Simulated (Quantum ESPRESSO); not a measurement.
Records of electronic-structure calculations.

```json
{"subject": "Fixed-spin-moment curve of LaFeO3", "lattice_ang": [[3.89, 0.0, 0.0], [0.0, 3.89, 0.0], [0.0, 0.0, 3.89]], "atoms": [["La", 0.0, 0.0, 0.0], ["Fe", 0.5, 0.5, 0.5], ["O", 0.5, 0.5, 0.0], ["O", 0.0, 0.5, 0.5], ["O", 0.5, 0.0, 0.5]], "method": "PBE; plane waves with GBRV 1.5 PBE potentials, no spin-orbit coupling (and 1 further level or step)", "program": "Quantum ESPRESSO 7.5", "settings_of_one_run": "GBRV 1.5 PBE, cutoff 544.23 eV, 6×6×6 k-mesh, 34 bands, fermi-dirac occupations, smearing width 0.1 eV, collinear spin, SCF threshold 1.00e-8, starting moments 0 4 0 0 0 μB", "cost": "9 runs, 5.4 min in all on 2 MPI ranks of Arm Neoverse V1, shared host (the runs of this entry)", "notes": "The database entry behind the starting cell is an old determination (1943). The run is spin-polarised, with a total moment of 3.28 μB a cell (absolute 3.35). The cell holds one seeded atom, so opposed orders, which may lie lower, cannot form in it. No Hubbard term acts here. In such compounds local and semilocal functionals without one often delocalise the d electrons, and can shrink or lose moments and miss the size, sign and order of the couplings. The smearing term is large for its width, so states at the Fermi level are partly filled: at this level the cell is a metal or has a gap of a few widths at most.", "results": {"moment_of_the_free_run": "3.28 μB a cell", "energy_at_zero_total_moment": "667 meV a cell over the lowest", "delta_e_delta_m2_from_the_lowest_point_to_3p69_and_to_2p95_mu_b": "224 and 217 meV/μB²"}}
```

[Logs and program files are shortened in this print: banners, set-up blocks, solver, clock and traceback lines can be left out without a mark of their own.]

[Logs are printed without paths, hosts, clocks, repeated set-up lines and the standing remarks that a program may print on its own settings, such as how far it seeks lower states.]

[Hosts, paths, dates, database ids (printed as entryN), source tags and the programs' standing remarks are cut or masked in the printed files.]

[Where a cell is said to come from a database of computed structures, the database is the Materials Project.]
